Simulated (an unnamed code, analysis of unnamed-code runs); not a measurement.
# Charge state 0 of V_S (site 2) in Li9S3N (Pm-3m), part 2 of 2

How does the lattice of Li9S3N (Pm-3m) respond to V_S (site 2) at charge 0, and which states lie at the filling edge? The model is a cell of 52 host atoms with 1 S taken out.

unnamed code; plane-wave PAW DFT, PBEsol; relaxation and single points of a defect supercell.

So far: The structure; Geometry, PBEsol.

### Step 3. Single point on the relaxed structure

Level of this step: plane-wave PAW DFT, PBEsol; single point of a neutral defect supercell on the structure relaxed with PBEsol (unnamed code).

This run also reports how far each state near the gap is spread.

Input file q0.point/input.yaml:

```yaml
crystal:
  checkpoint: "../q0.relax_smeared.run"
  host: checkpoint
basis:
  ecutwfc: 420
  xc_grid: 2
hamiltonian:
  xc: pbesol
kpoints:
  mp_grid: { grid: [1, 1, 1] }
scf:
  occupations: { method: fermi_dirac, width: 0.01 }
  max_iter: 80
output:
  forces: true
  eigenvalues: true
  charged_corrections:
    epsilon: 4.54
    static_epsilon: 11.18
    defect_position: [0.25, 0.25, 0.5]
  eigenstates: { localisation: true }
  populations: true
  band_densities: [{ bands: [v1, v1] }, { bands: [c1, c1] }]
  write_density: true
  write_potential: true
  volumetric_format: npy
  elf: true
checkpoint:
  read: "../q0.relax_smeared.run"
  write: "../q0.point.run"
  compress: false
  write_wavefunctions: false
  write_every: 100000
```

Launch:

```console
$ dft run input.yaml --threads 4 --pin off --max-ram 7536MiB --backend cpu --events-out ev --progress --plain --runs-dir out
```

Numbers of over 12 decimals in the logs are rounded to 6 here.

The program printed:

```text
[...]
crystal.checkpoint: the structure is that of <dir>, a `relax` run, at its step 4: its result, under pbesol at a charge of 0 e; 51 atoms read, 0 with a starting moment; crystal.structure_sha256 for this input is
[...]
Crystal: 51 atoms, lattice volume = 649.201 Å³
Basis set: ecut = 420 eV, 12695 PW (Γ), exchange–correlation on 128×128×128 points (8 copies of the dense FFT grid, shifted against one another)
Bands: 148, of which v1, the nominal top of the filled ones, is band 97 counted from 1 (96 counted from 0)
Symmetry: 1 space group operations
[...]
k-points: 1
[...]
Stability of the state it starts from, as read at its close in the unpolarized treatment: not read negative (Ritz values of 1 − χ₀K, real part plus size of imaginary part, from 1.0 to 1.7, by its mixing steps under no symmetry)
[...]
SCF iter   1: F=—  HF=-18606.204125 eV  |F-HF|=—  |Δ(HF+E_count)|=         —  Δρ=1.01e-7  dr2=1.04e-10  ethr=1.00e-12  ⟨swp⟩=4.0  Hψ=349  notcnv=0
[...]
SCF iter   2: F=-18606.204125 eV  HF=-18606.204125 eV  |F-HF|=7.28e-12  |Δ(HF+E_count)|=    0.00e0  Δρ=5.25e-8  dr2=2.47e-11  ethr=1.00e-12  ⟨swp⟩=5.0  Hψ=452  notcnv=0
SCF 1 converged in 2 iterations: F = -18606.204125 eV  dr2 = 2.47e-11
[...]
SCF converged after 2 iterations
Free energy (F): -18606.204125 eV
[...]
Internal energy: -18606.204125 eV  (E = F + TS)
E sigma→0 (E₀):  -18606.204125 eV
Fermi energy:    5.096451 eV
[...]
--- Forces (eV/Å), atoms counted from 1 ---
  atom   1  Li     0.00029659    -0.00047301    -0.00029679
  atom   2  Li     0.00053278     0.00031258     0.00010313
  [... 2 atoms left out ...]
  atom   5  Li    -0.00026759     0.00007034     0.00045257
  [... 3 atoms left out ...]
  atom   9  Li     0.00030774     0.00023999    -0.00030307
  [... 5 atoms left out ...]
  atom  15  Li    -0.00045865     0.00017464     0.00044338
  [... 2 atoms left out ...]
  atom  18  Li     0.00014639    -0.00018446     0.00009190
  [... 5 atoms left out ...]
  atom  24  Li     0.00032009     0.00022582    -0.00008319
  atom  25  Li    -0.00009115    -0.00000675    -0.00069291
  [... 2 atoms left out ...]
  atom  28  Li     0.00007712     0.00007851     0.00056806
  atom  29  Li    -0.00027480     0.00024647    -0.00008438
  [... 3 atoms left out ...]
  atom  33  Li    -0.00023765    -0.00043842    -0.00023420
  [... 18 atoms left out ...]
  max |Σ_I F_I| component: 4.88e-7 eV/Å
--- Band table (eV) ---
[...]
--- Löwdin populations: 51 sites ---
  site symbol       q [e]
     0     Li      2.4190
     1     Li      2.3664
  [... 2 atoms left out ...]
     4     Li      2.4187
  [... 3 atoms left out ...]
     8     Li      2.4188
  [... 5 atoms left out ...]
    14     Li      2.4188
  [... 2 atoms left out ...]
    17     Li      2.4186
  [... 5 atoms left out ...]
    23     Li      2.4187
    24     Li      2.3888
  [... 2 atoms left out ...]
    27     Li      2.3888
    28     Li      2.4187
  [... 3 atoms left out ...]
    32     Li      2.4188
  [... 18 atoms left out ...]
  spilling = 0.019305 (of n_electrons = 194.000000)
--- Band densities, each state counted as filled ---
  window                                       electrons  max residual (eV)  cut levels
  bands: [v1, v1]                               2.000000            5.2e-10           0
  bands: [c1, c1]                               2.000000             9.7e-7           0
```

Run time: 1.6 s. Hardware: 4 threads of Intel Xeon Platinum 8488C (Sapphire Rapids), shared host; peak memory 0.73 GiB; 4.8 s of CPU time.

From eigenstates.tsv, first k-point; energies on the run's zero. The participation number counts the atoms that a state is spread over, of 51; bands count from 0.

```csv
spin,band,energy (eV),occupation,participation,largest share on,share
both,91,3.091,2.00,11.8,N48,0.14
both,92,3.097,2.00,12.0,N48,0.14
both,93,3.281,2.00,12.4,N48,0.14
both,94,3.329,2.00,9.8,N48,0.21
both,95,3.329,2.00,9.8,N49,0.21
both,96,4.320,2.00,17.3,Li1,0.08
both,97,5.873,0.00,42.9,Li4,0.03
both,98,6.013,0.00,45.6,Li1,0.03
both,99,6.466,0.00,35.9,Li26,0.07
both,100,7.270,0.00,14.6,Li28,0.14
both,101,7.433,0.00,18.1,Li9,0.09
```

Under PBEsol at the zone centre alone, the highest filled state is spread over 17 of 51 atoms, and the lowest empty one, 1.55 eV above it, is spread over 43 of 51 atoms.

Valence electrons by atom (Löwdin), nearest atoms first, with the excess over far atoms of the same element, which can also hold differences between inequivalent host sites (the log counts sites from 0):

```
atom  distance from the centre (Å)  electrons  excess
 Li1                          2.49      2.419   0.052
Li18                          2.49      2.419   0.052
Li24                          2.49      2.419   0.052
 Li5                          2.49      2.419   0.052
 Li9                          2.49      2.419   0.052
Li33                          2.49      2.419   0.052
Li15                          2.49      2.419   0.052
Li29                          2.49      2.419   0.052
```

Smooth density of the highest filled band in the ab plane at fractional z = 0.500, through the centre, with atoms of Li and S and N within 0.45 Å of it.

Ten steps, logarithmic in the rise over the least value, from '0' (0.000 Å⁻³) to '9' (0.051 Å⁻³), each cell a mean:
```
34554247533434433210000146
01210145433103333310001244
00001344432002333210012221
00123343321001232100232210
01223333321111121001342100
12223333322221000011221000
22122333332210001232100110
00123333332100012332001222
10123344321000112220012332
20133443100001222100123333
32334563133314531000023334
45423653566545410000112234
65212567787764200012200013
41256888988876410122100024
12578999999886410222222233
14789999999876302333223333
56899999999875123333333456
57999999999873444433334456
68999999999866654333333332
78999999998734443333333204
78999999987512332222222015
78899999875313321112221025
67888887642155200012210024
46777655411465321012100013
```
Columns run along a (9.4 Å), rows up along b (9.4 Å). Atoms in or near the plane, at fractional coordinates: Li at (0.00, 0.28), Li at (0.50, 0.79), Li at (0.00, 0.71), Li at (0.50, 0.22), Li at (0.22, 0.50), Li at (0.71, 0.00), Li at (0.98, 0.98), Li at (0.52, 0.52), Li at (0.28, 0.00), Li at (0.79, 0.50), S at (0.75, 0.75), N at (0.00, 0.50), N at (0.50, 0.00).

Smooth density of the lowest empty band in the ab plane at fractional z = 0.500, through the centre, with atoms of Li and S and N within 0.45 Å of it.

Ten steps, logarithmic in the rise over the least value, from '0' (-3.29 × 1e-4 Å⁻³) to '9' (7.19 × 1e-4 Å⁻³), each cell a mean:
```
77777755677777777624777777
77777777777777777777777777
77777777777777777777777777
77777777777776777777777777
77777777777737477778777777
36777777777735677789977776
95777777777777777779877772
07777777777777777777777772
77777777777777777777777777
77777777777777777777777777
77777657777777777777667777
77776776777777777775847777
77776447777777777775557777
77777777777777777777777777
77777777777777777777777777
77777777777777777777777777
65777777777777777777777774
76777777777764677777777775
77777777777748577777777777
77777777777754777777777777
77777777777777777777777777
77777777777777777777777777
77777776677777777766777777
77777758477777777576677777
```
Columns run along a (9.4 Å), rows up along b (9.4 Å). Atoms in or near the plane, at fractional coordinates: Li at (0.00, 0.28), Li at (0.50, 0.79), Li at (0.00, 0.71), Li at (0.50, 0.22), Li at (0.22, 0.50), Li at (0.71, 0.00), Li at (0.98, 0.98), Li at (0.52, 0.52), Li at (0.28, 0.00), Li at (0.79, 0.50), S at (0.75, 0.75), N at (0.00, 0.50), N at (0.50, 0.00).

Electrostatic potential energy in the ab plane at fractional z = 0.500, through the centre, with atoms of Li and S and N within 0.45 Å of it. With pseudopotentials it is smooth inside the atoms' cores, unlike the true potential.

Values in eV, 13 rows by 16 columns, each cell a mean:
```
-14   3   5  -5 -18  -2   5 -20 -15   5  -5 -16  -2   4  -2 -23
  3   6   6   5   5   7   8   4  -1   3   4   3   0   2   4   1
 -4   2   6   7   7   7   4 -17 -26  -2   2 -19 -29 -15   4   2
-27  -3   6   7   7   7   3  -9  -6   4  -5 -31 -28  -8   3 -17
 -3   6   7   6   6   6   6   4   3   4   2  -6  -2   4   3  -6
-14   2   5  -7  -7   4   5  -2 -17  -6   4   4  -6  -6   5   0
-33  -2  -4 -27 -13   4   4 -14 -26  -4   4  -5 -28 -14   4 -27
 -1   6   2  -2   4   7   5   1   1   5   6   2  -3   4   7  -3
-13   0   6   7   8   8   7   5   3   4   6   7   7   7   6  -3
-22   1   7   8   8   8   6  -8 -21  -3   6   7   7   7   2 -20
  2   6   8   8   8   7   3 -15 -16   3   7   7   7   7   5   0
  3   5   7   7   4   3   5   4   1   7   7   3   2   5   6   4
-18   1   5  -2 -22 -13   5 -20 -32  -2  -1 -24 -13   4   3 -13
```
Columns run along a (9.4 Å; values clipped at the 3rd and 97th percentile), rows up along b (9.4 Å). Atoms in or near the plane, at fractional coordinates: Li at (0.00, 0.28), Li at (0.50, 0.79), Li at (0.00, 0.71), Li at (0.50, 0.22), Li at (0.22, 0.50), Li at (0.71, 0.00), Li at (0.98, 0.98), Li at (0.52, 0.52), Li at (0.28, 0.00), Li at (0.79, 0.50), S at (0.75, 0.75), N at (0.00, 0.50), N at (0.50, 0.00).

From the caveats of place-levels on the PBEsol run of this state at the zone centre alone, each cut to its opening words:

- charge 0: its only k-point is the zone centre, where a defect's energies can be off by tenths of an eV or more

### Step 4. Summary of results

```
charge                                                                 : 0
total moment                                                           : none, the run has no spin polarisation
energy gained in the first finished relaxation of this state as set up : 0.17 eV, from the randomly displaced start
largest displacement from the ideal sites                              : 0.17 Å
atoms nearest to the centre                                            : Li 2.49, Li 2.49, Li 2.49, Li 2.49, Li 2.49, Li 2.49, Li 2.49, Li 2.49 Å
highest filled state at the first k-point                              : spread over 17 of 51 atoms
lowest empty state at the first k-point                                : 1.55 eV above it, spread over 43 of 51 atoms
```

What this shows: At charge 0 the cell relaxes by 0.17 eV from its start (a figure that depends in part on that start) in its first finished relaxation; after the last one (PBEsol) atoms stand up to 0.17 Å from the ideal sites; at the first k-point the highest filled state is spread over 17 of 51 atoms and the lowest empty one lies 1.55 eV above it. place-levels (PBEsol) holds charge 0 at 0 μB, and puts (+1/0) at 0.94 eV above the valence top, with a gap of 2.37 eV. The energy fell by 0.170 eV from the randomly displaced start; against the sites as typed, Li25 ends farthest off, by 0.17 Å, once the mean shift is taken out. Limits: sampling at the zone centre alone can move energies of charged and open-shell states by tenths of an eV or more in cells of this size; PBEsol makes the gap too small and tends to spread out bound carriers.

[Logs are printed without paths, hosts, clocks, repeated set-up lines and the standing remarks that a program may print on its own settings, such as how far it seeks lower states.]

[Hosts, paths, dates, database ids (printed as entryN), source tags and the programs' standing remarks are cut or masked in the printed files.]

[A defect's name tells the site on which it was built; relaxed atoms can leave that site.]

[For some hosts the program warned that the k-mesh of the response run may be too coarse for force constants and the static dielectric constant; such warnings are not shown here.]
